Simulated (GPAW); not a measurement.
## Energy-loss spectra of MgO (Periclase) at finite momentum

Wanted: the plasmon energy of MgO (Periclase) and how it moves with q. The cell comes from an older database entry, whose edges can differ from later determinations, mostly by under a per cent.

Method: DFT, PBE, plane-wave PAW (GPAW data sets), scalar-relativistic, RPA, finite momentum transfer, in GPAW 26.7.0.

The database entry behind the starting cell differs from later determinations by our own check (about 0.1 % long), so it need not match the best structure at ambient conditions.

## (1) The starting structure

Symmetry: Fm-3m, No. 225, cubic system. Conventional cell: a = 4.217 Å, b = 4.217 Å, c = 4.217 Å, α = 90.00°, β = 90.00°, γ = 90.00°. Nearest to Mg lie 6 O at 2.11 Å. Nearest to O lie 6 Mg at 2.11 Å. Farther neighbours and most contacts between anions are not listed.

## (2) Ground state

The self-consistent density comes first; it also tells whether there is a gap, which decides the occupations and the need for a Drude term.

This step: DFT, PBE, plane-wave PAW (GPAW data sets), scalar-relativistic, ground state (GPAW 26.7.0).

gs.py reads:

```python
from ase import Atoms
from ase.dft.bandgap import bandgap
from gpaw import GPAW, PW, FermiDirac

atoms = Atoms(['Mg', 'O'],
              cell=[[0.000000000000, 2.108500000000, 2.108500000000],
                    [2.108500000000, 0.000000000000, 2.108500000000],
                    [2.108500000000, 2.108500000000, 0.000000000000]],
              scaled_positions=[[0.000000000000, 0.000000000000, 0.000000000000],
                                [0.500000000000, 0.500000000000, 0.500000000000]],
              pbc=[True, True, True])
atoms.calc = GPAW(mode=PW(500), xc='PBE', kpts={'size': (11, 11, 11), 'gamma': True},
                  occupations=FermiDirac(0.05), maxiter=150, txt='gs.txt')
print('energy (eV)', atoms.get_potential_energy())
print('Fermi level (eV)', atoms.calc.get_fermi_level())
print('valence electrons', atoms.calc.get_number_of_electrons())
print('gap (eV)', bandgap(atoms.calc, output=None)[0])
print('direct gap (eV)', bandgap(atoms.calc, direct=True, output=None)[0])
atoms.calc.write('gs.gpw')
```

On the command line:

```
$ OMP_NUM_THREADS=1 python gs.py
```

Numbers of over 12 decimals in the logs are rounded to 6 here.

The log of the run:

```text
__  _  _
 | _ |_)|_||  |
 |__||  | ||/\| - 26.7.0

Versions:
  Python: 3.12.14
  ASE:    3.29.0
  Numpy:  2.5.5
  Scipy:  1.18.1
  Libxc:  7.0.0

Input parameters:
  mode=PW(ecut=500.0),
  kpts=MonkhorstPack(size=(11, 11, 11), gamma=True),
  maxiter=150,
  occupations=Occupations(name='fermi-dirac', width=0.05, fixmagmom=False),
  xc=XC(name='PBE')

Diagonalizing LCAO Hamiltonian
Converting LCAO to pw mode

[...]
|          1 |       -34.291 |     2.000 |
|          2 |       -34.291 |     2.000 |
[...]
|         10 |        29.021 |     0.000 |
|         11 |        29.146 |     0.000 |

Gap: 4.742 eV
Transition (v -> c):
  (s=0, k=0, n=7, [0.00, 0.00, 0.00]) -> (s=0, k=0, n=8, [0.00, 0.00, 0.00])
No difference between direct/indirect transitions

--- standard output ---
energy (eV) -11.779569
Fermi level (eV) 5.770399
valence electrons 16.0
gap (eV) 4.742429
direct gap (eV) 4.742429
[key lines of the parts left out:]
Converged in 8 steps
Free energy:     -11.779569
dipole moment: (-6.047426, -6.047426, -6.047426)  # |e|*Ang
```

The job ended after 11 s (1 thread of Arm Neoverse N1, shared host; peak memory 0.13 GiB).

Read-outs, printed or worked out from the files:

| Item | Value |
| --- | --- |
| energy | -11.78 eV |
| Fermi energy | 5.770 eV |
| gap on the k-mesh | 4.742 eV |
| direct gap on the mesh | 4.742 eV |
| electrons | 16 |

There is a gap, 4.74 eV on this mesh (points off the mesh can give less).

## (3) Bands for the response

The response needs many more empty bands than the density does.

This step: DFT, PBE, plane-wave PAW (GPAW data sets), scalar-relativistic, bands at fixed density (GPAW 26.7.0).

nscf.py reads:

```python
from ase.dft.bandgap import bandgap
from gpaw import GPAW, FermiDirac

calc = GPAW('gs.gpw').fixed_density(kpts={'size': (19, 19, 19), 'gamma': True}, nbands=33, convergence={'bands': 27},
                                    occupations=FermiDirac(0.001), txt='nscf.txt')
print('gap (eV)', bandgap(calc, output=None)[0])
print('direct gap (eV)', bandgap(calc, direct=True, output=None)[0])
print('top band over the Fermi level (eV)', min(calc.get_eigenvalues(kpt=k)[26] for k in range(len(calc.get_ibz_k_points()))) - calc.get_fermi_level())
calc.write('full.gpw', mode='all')
```

On the command line:

```
$ OMP_NUM_THREADS=1 python nscf.py
```

The log of the run:

```text
Diagonalizing LCAO Hamiltonian
Converting LCAO to pw mode
convergence criteria:
- Maximum integral of absolute [eigenst]ate change: 4e-08 eV^2 / valence electron
maximum number of iterations: 150

SCF iterations
|iter     |      energy | eigst |  dens |
|iter:   1||             | +3.26 |       |
|iter:   2||             | +1.57 |       |
|iter:   3||             | -0.32 |       |
[...]
|iter:   7||             | -6.37 |       |
|iter:   8||             | -7.24 |       |
|iter:   9||             | -7.82c|       |
SCF steps: 9
  __  _  _
 | _ |_)|_||  |
 |__||  | ||/\| - 26.7.0

Versions:
  Python: 3.12.14
  ASE:    3.29.0
  Numpy:  2.5.5
  Scipy:  1.18.1
  Libxc:  7.0.0

Input parameters:
  mode=PW(ecut=500.0),
  convergence={'bands': 27},
  gpts=array([16, 16, 16]),
  kpts=MonkhorstPack(size=(19, 19, 19), gamma=True),
  maxiter=150,
  nbands=33,
  occupations=Occupations(name='fermi-dirac', width=0.001, fixmagmom=False),
  parallel={},
  xc=XC(name='PBE')

--- standard output ---
gap (eV) 4.726596
direct gap (eV) 4.742429
top band over the Fermi level (eV) 47.713715
```

It took 89 s on 1 thread; peak memory 0.21 GiB.

Numbers from this step:

| Item | Value |
| --- | --- |
| gap on the k-mesh | 4.727 eV |

## (4) Loss at finite momentum

The inverse dielectric function at finite momentum is what electrons and inelastic X-rays measure.

This step: DFT, PBE, plane-wave PAW (GPAW data sets), scalar-relativistic, RPA, finite momentum transfer (GPAW 26.7.0).

eels.py reads:

```python
import numpy as np
from gpaw.response.df import DielectricFunction

df = DielectricFunction('full.gpw', frequencies={'type': 'nonlinear', 'domega0': 0.03, 'omega2': 8},
                        ecut=60,
                        eta=0.2,
                        nbands=27,
                        txt='df.txt')
for i, q_c in enumerate([[0.0526315789, 0.0000000000, 0.0000000000], [0.1052631579, 0.0000000000, 0.0000000000], [0.1578947368, 0.0000000000, 0.0000000000], [0.2105263158, 0.0000000000, 0.0000000000], [0.2631578947, 0.0000000000, 0.0000000000], [0.3157894737, 0.0000000000, 0.0000000000], [0.3684210526, 0.0000000000, 0.0000000000]]):
    df.get_eels_spectrum(xc='RPA', q_c=np.array(q_c), filename=f'eels_{i}.csv')
```

On the command line:

```
$ OMP_NUM_THREADS=1 python eels.py
```

The log of the run:

```text
Using integrator: PointIntegrator
NonLinearFrequencyDescriptor(from 0.000 to 129.080 eV, 561 points)
Nonperiodic BCs:  [False False False]
Using integrator: PointIntegrator
NonLinearFrequencyDescriptor(from 0.000 to 129.080 eV, 561 points)
Nonperiodic BCs:  [False False False]

Calculating chi0 body with:
    Ground state adapter containing:
    Number of spins: 1
    Number of kpoints: 6859
    Number of irreducible kpoints: 220
    Number of completely occupied states: 8
    Number of partially occupied states: 8

    Linear response parametrization:
    q_c: [0.0526315789, 0.0, 0.0]
    Number of frequency points: 561
    Planewave cutoff: 60.0
    Number of bands: 27
    Number of planewaves: 15
    Broadening (eta): 0.2

Integrating chi0 body.

Symmetries of q_c:
    Direct symmetries (Uq -> q): 6
    Indirect symmetries (TUq -> q): 0
In total 6 allowed symmetries.

1330 groups of equivalent kpoints. 80.609418% reduction.

Integral kind: spectral function
```

Elapsed: 3.3 min, on 1 thread; peak memory 0.21 GiB.

Numbers from this step:

| Quantity | Value |
| --- | --- |
| centre of weight of the strongest loss peak in the window | 23.12 eV |

The loss function −Im 1/ε(q,E) has structure finer than the step of the table below, so its rows give means over 2 eV, whole bins alone (the curve runs from 0 to 36 eV). Peaks (eV: height): q = 0.14 Å⁻¹ 20.4: 1.27, 23.6: 1.84, 31.7: 0.593; q = 0.27 Å⁻¹ 23.7: 1.77; q = 0.41 Å⁻¹ 23.2: 1.68; q = 0.54 Å⁻¹ 23.0: 1.57; q = 0.68 Å⁻¹ 15.3: 0.502, 23.0: 1.44.

The momentum lies along (-0.58, 0.58, 0.58). The loss function −Im 1/ε(q,E) by energy loss; means over each step:

```tsv
energy loss (eV)	q = 0.14 Å⁻¹	q = 0.27 Å⁻¹	q = 0.41 Å⁻¹	q = 0.54 Å⁻¹	q = 0.68 Å⁻¹	q = 0.81 Å⁻¹	q = 0.95 Å⁻¹
2	0.00191	0.00180	0.00163	0.00146	0.00130	0.00116	0.00102
4	0.00824	0.00617	0.00470	0.00383	0.00321	0.00273	0.00235
6	0.0567	0.0512	0.0402	0.0274	0.0154	0.00888	0.00610
8	0.0991	0.0941	0.0844	0.0773	0.0676	0.0518	0.0335
10	0.178	0.177	0.167	0.157	0.142	0.124	0.105
12	0.316	0.296	0.266	0.237	0.213	0.195	0.185
14	0.378	0.380	0.384	0.378	0.360	0.331	0.293
16	0.392	0.405	0.420	0.432	0.441	0.444	0.441
18	0.470	0.460	0.448	0.432	0.414	0.392	0.367
20	1.04	0.999	0.935	0.856	0.775	0.699	0.631
22	1.42	1.38	1.33	1.25	1.16	1.04	0.916
24	1.69	1.64	1.56	1.46	1.35	1.25	1.15
26	0.966	0.967	0.959	0.938	0.897	0.834	0.765
28	0.504	0.512	0.533	0.552	0.566	0.569	0.552
30	0.397	0.409	0.427	0.436	0.442	0.444	0.444
32	0.524	0.514	0.500	0.492	0.489	0.492	0.502
34	0.408	0.423	0.454	0.489	0.523	0.548	0.557
```

## (5) Loss with ALDA

ALDA on top of RPA lets exchange and correlation respond too.

This step: DFT, PBE, plane-wave PAW (GPAW data sets), scalar-relativistic, linear-response TDDFT with the ALDA kernel, finite momentum transfer (GPAW 26.7.0).

eels.py: that of step 4 with these lines changed.

```diff
@@ -9,2 +9,2 @@
 for i, q_c in enumerate([[0.0526315789, 0.0000000000, 0.0000000000], [0.1052631579, 0.0000000000, 0.0000000000], [0.1578947368, 0.0000000000, 0.0000000000], [0.2105263158, 0.0000000000, 0.0000000000], [0.2631578947, 0.0000000000, 0.0000000000], [0.3157894737, 0.0000000000, 0.0000000000], [0.3684210526, 0.0000000000, 0.0000000000]]):
-    df.get_eels_spectrum(xc='RPA', q_c=np.array(q_c), filename=f'eels_{i}.csv')
+    df.get_eels_spectrum(xc='ALDA', q_c=np.array(q_c), filename=f'eels_{i}.csv')
```

On the command line:

```
$ OMP_NUM_THREADS=1 python eels.py
```

The log of the run:

```text
Using integrator: PointIntegrator
NonLinearFrequencyDescriptor(from 0.000 to 129.080 eV, 561 points)
Nonperiodic BCs:  [False False False]
Using integrator: PointIntegrator
NonLinearFrequencyDescriptor(from 0.000 to 129.080 eV, 561 points)
Nonperiodic BCs:  [False False False]

Calculating chi0 body with:
    Ground state adapter containing:
    Number of spins: 1
    Number of kpoints: 6859
    Number of irreducible kpoints: 220
    Number of completely occupied states: 8
    Number of partially occupied states: 8

    Linear response parametrization:
    q_c: [0.0526315789, 0.0, 0.0]
    Number of frequency points: 561
    Planewave cutoff: 60.0
    Number of bands: 27
    Number of planewaves: 15
    Broadening (eta): 0.2

Integrating chi0 body.

Symmetries of q_c:
    Direct symmetries (Uq -> q): 6
    Indirect symmetries (TUq -> q): 0
In total 6 allowed symmetries.

1330 groups of equivalent kpoints. 80.609418% reduction.

Integral kind: spectral function
```

It took 3.3 min on 1 thread; peak memory 0.3 GiB.

Numbers from this step:

| Item | Value |
| --- | --- |
| centre of weight of the strongest loss peak in the window | 23.07 eV |

The loss function −Im 1/ε(q,E) has structure finer than the step of the table below, so its rows give means over 2 eV, whole bins alone (the curve runs from 0 to 36 eV). Peaks (eV: height): q = 0.14 Å⁻¹ 23.6: 1.93, 31.5: 0.621; q = 0.27 Å⁻¹ 23.0: 1.86; q = 0.41 Å⁻¹ 23.0: 1.78; q = 0.54 Å⁻¹ 23.0: 1.66; q = 0.68 Å⁻¹ 23.0: 1.53.

The momentum lies along (-0.58, 0.58, 0.58). The loss function −Im 1/ε(q,E) by energy loss; means over each step:

```tsv
energy loss (eV)	q = 0.14 Å⁻¹	q = 0.27 Å⁻¹	q = 0.41 Å⁻¹	q = 0.54 Å⁻¹	q = 0.68 Å⁻¹	q = 0.81 Å⁻¹	q = 0.95 Å⁻¹
2	0.00187	0.00177	0.00165	0.00150	0.00136	0.00123	0.00111
4	0.00800	0.00604	0.00475	0.00393	0.00335	0.00291	0.00255
6	0.0545	0.0495	0.0402	0.0279	0.0160	0.00942	0.00661
8	0.0947	0.0906	0.0853	0.0795	0.0711	0.0560	0.0374
10	0.167	0.167	0.169	0.163	0.153	0.139	0.122
12	0.299	0.284	0.270	0.245	0.224	0.210	0.203
14	0.364	0.367	0.372	0.376	0.372	0.358	0.334
16	0.380	0.395	0.412	0.427	0.439	0.446	0.447
18	0.464	0.458	0.451	0.442	0.432	0.418	0.400
20	1.06	1.03	0.973	0.905	0.830	0.758	0.692
22	1.52	1.49	1.43	1.36	1.26	1.15	1.03
24	1.76	1.70	1.60	1.49	1.37	1.26	1.15
26	0.967	0.974	0.974	0.960	0.923	0.863	0.792
28	0.493	0.499	0.524	0.544	0.560	0.566	0.555
30	0.431	0.443	0.457	0.465	0.470	0.474	0.475
32	0.540	0.533	0.530	0.529	0.532	0.541	0.556
34	0.419	0.433	0.466	0.503	0.541	0.569	0.581
```

The centre of weight of the strongest loss peak stays at 23.1 eV, at about the same cost with the bands' step included (this step alone took 3.3 min, against 3.3 min).

## (6) Outcome

| Property | Result |
| --- | --- |
| centre of weight of the strongest loss peak in the window (loss at finite momentum, q = 0.14 per Å) | 23.1 eV |
| centre of weight of the strongest loss peak in the window (loss with ALDA, q = 0.14 per Å) | 23.1 eV |

**Reading.** The centre of weight of the loss peak changes by under 1 % in “loss with ALDA”. At q = 0.14 Å⁻¹ the loss function has distinct maxima near 13.4 eV, 20.4 eV, 23.6 eV and 31.7 eV. Loss at finite momentum: the centre of weight of the main loss peak, taken over the points above half height, moves from 23.1 eV at q = 0.14 Å⁻¹ to 23.7 eV at 0.95 Å⁻¹. Loss with ALDA: the centre of weight of the main loss peak, taken over the points above half height, moves from 23.1 eV at q = 0.14 Å⁻¹ to 23.4 eV at 0.95 Å⁻¹. Heights and fine structure depend on the k-mesh and the broadening typed. The window ends at 36 eV, and stronger loss can lie above it. Excitons are missing, and the PBE gap sets the onset of loss too low as a rule.

[Machine, clock and banner lines and Python warnings are left out of the logs.]

[Logs are printed without paths, hosts, clocks, repeated set-up lines and the standing remarks that a program may print on its own settings, such as how far it seeks lower states.]

[Hosts, paths, dates, database ids (printed as entryN), source tags and the programs' standing remarks are cut or masked in the printed files.]
